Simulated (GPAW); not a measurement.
Two runs for the O K edge of atom 1 in Li2O (Fm-3m). Run A: GPAW, LDA, full core hole (charged cell), 18-atom cell with 5.6 Å between holes, 5×5×5 k points, dipole transitions, Gaussian full width 0.9 eV up to 4 eV, rising linearly to 3.5 eV at 25 eV. Run B differs in one choice.

Energy from the lowest empty level; intensity scaled to a mean of 1 over the first 20 eV:

```csv
E (eV),A,B
-2.0,0.00,0.00
-1.4,0.00,0.00
-0.8,0.00,0.00
-0.2,0.03,0.02
0.4,0.24,0.17
1.0,0.87,0.65
1.6,2.11,1.79
2.2,2.38,2.49
2.8,1.71,1.95
3.4,0.72,1.07
4.0,0.15,0.29
4.6,0.26,0.10
5.2,0.98,0.44
5.8,2.07,1.40
6.4,3.02,2.60
7.0,3.40,3.34
7.6,2.68,3.14
8.2,1.69,2.30
8.8,1.04,1.50
9.4,0.64,1.01
10.0,0.33,0.69
10.6,0.18,0.38
11.2,0.19,0.21
11.8,0.28,0.20
12.4,0.38,0.28
13.0,0.43,0.38
13.6,0.42,0.43
14.2,0.36,0.42
14.8,0.33,0.36
15.4,0.38,0.32
16.0,0.53,0.35
16.6,0.74,0.48
17.2,0.89,0.68
17.8,0.93,0.87
18.4,0.89,0.96
19.0,0.88,0.94
19.6,0.96,0.90
20.2,1.10,0.92
20.8,1.20,1.04
21.4,1.16,1.16
22.0,0.99,1.20
22.6,0.77,1.10
23.2,0.57,0.91
23.8,0.45,0.70
24.4,0.39,0.53
25.0,0.38,0.43
25.6,0.40,0.39
26.2,0.42,0.39
26.8,0.45,0.40
27.4,0.48,0.43
28.0,0.51,0.45
28.6,0.53,0.49
29.2,0.55,0.51
29.8,0.55,0.54
```

**Question.** What was changed?
a) the size of the supercell
b) the k mesh of the field
c) the broadening
d) the volume of the cell

(d): run B changes the volume scale from 1 to 0.94. Against the first run the r.m.s. difference is 21 %. A shift of +0.2 eV leaves 12 %. The highest intensity below 16 eV goes from 6.9 eV (3.42) to 7.2 eV (3.39). Other settings could leave a like mark; this is the one that was changed.

Wall times of the underlying runs (GPAW, LDA, Li2O, cutoff 500 eV), all on 4 MPI ranks of Arm Neoverse V2, shared host:

| run | atoms | k-mesh | spectrum's k-mesh | empty bands | core hole | wall time |
| --- | --- | --- | --- | --- | --- | --- |
| SCF | 3 | 9×9×9 | – | – | – | 3.2 s |
| core-level spectrum | 18 | 4×3×4 | 5×5×5 | 90 | FCH | 79 s |
| core-level spectrum | 18 | 4×3×4 | 5×5×5 | 85 | FCH | 69 s |

[Banner, clock and machine lines of the logs are left out without a mark of their own.]

[Logs are printed without paths, hosts, clocks, repeated set-up lines and the standing remarks that a program may print on its own settings, such as how far it seeks lower states.]

[Hosts, paths, dates, database ids (printed as entryN), source tags and the programs' standing remarks are cut or masked in the printed files.]

[Lists of maxima count a maximum above −3 eV only where it reaches 4 % of the highest in the window and stands out from its surroundings by 2 % of it (1.5 % where it reaches 55 %); shoulders and weaker maxima are passed over, and of the rest the first, up to two pre-edge ones and the few strongest are named.]
